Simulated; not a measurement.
# InRh (Pm-3m): heat capacity C_V against temperature, fitted and tested on a withheld row

System: InRh (Pm-3m), 1 In and 1 Rh in the cell. Cell as run: a = 3.189, b = 3.189, c = 3.189 Å, angles 90.0, 90.0, 90.0°, 2 atoms. From the study “InRh (Pm-3m): phonons and vibrational spectra”.

Method: DFT PBEsol, scalar-relativistic, plane waves, PAW; PAW set soft_1. Settings shared by all rows: cutoff 420 eV, 16×16×16 k-mesh, 4×4×4 q-mesh, Methfessel-Paxton occupations, smearing width 0.2 eV, PAW set soft 1. The program's warnings: eigensolver not converged. A phonon run warned that its eigensolver left some bands unconverged in a pass. These are harmonic frequencies at zero temperature: anharmonic shifts, linewidths and thermal expansion are left out.

Harmonic thermodynamic functions per atom, from the density of states. Interpolated from a 4×4×4 q mesh.

Results; the value marked ? is withheld:

```
temperature (K)  heat capacity C_V (J/mol-atom/K)
              0                              0.00
             50                              8.72
            100                             18.03
            200                             22.87
            300                                 ?
            400                             24.40
            500                             24.59
            600                             24.70
            700                             24.76
            800                             24.80
            900                             24.83
           1000                             24.85
```

Q: Fit the rows given and predict the heat capacity C_V at temperature = 300 K.

**Law.** At high temperature the harmonic heat capacity approaches 3R as C_V = 3R (1 − Θ²/20T² + b/T⁴), a parabola in 1/T², with Θ the second-moment Debye temperature. Only rows above 0.85 × 3R are used. In symbols, C_V = c0 + c1 w + c2 w², w = 10⁴/T², with heat capacity C_V in J/mol-atom/K.

**Fit.** Least squares on 8 rows gives c0 = 24.937, c1 = -8.6996 and c2 = 1.7265.

```
temperature (K)         w  computed     fit  computed − fit
            200      0.25     22.87  22.870           0.000
            400    0.0625     24.40  24.400           0.000
            500      0.04     24.59  24.592          -0.002
            600  0.027778     24.70  24.697           0.003
            700  0.020408     24.76  24.760           0.000
            800  0.015625     24.80  24.801          -0.001
            900  0.012346     24.83  24.830           0.000
           1000      0.01     24.85  24.850           0.000
```

The intercept, 24.94, stands against 3R = 24.94 J/(mol K). From the linear term, Θ = √(−20 × 10⁴ c1 / c0) = 264 K.

**Prediction.** At temperature = 300 K, w = 0.11111, so the law predicts 23.992 J/mol-atom/K. The computed value is 23.98 J/mol-atom/K, 0.012 below the prediction (under 0.1 % of it). The row lies between fitted rows, so this is an interpolation. The miss is 8.1 times the rms residual of the fit, 0.001.

Run time: 9.7 min on 4 threads of Arm Neoverse V1, shared host (DFPT phonons, PBEsol, InRh, 2 atoms, k-mesh 16×16×16, cutoff 420 eV, q-mesh 4×4×4).

[Logs are printed without paths, hosts, clocks, repeated set-up lines and the standing remarks that a program may print on its own settings, such as how far it seeks lower states.]

[Hosts, paths, dates, database ids (printed as entryN), source tags and the programs' standing remarks are cut or masked in the printed files.]
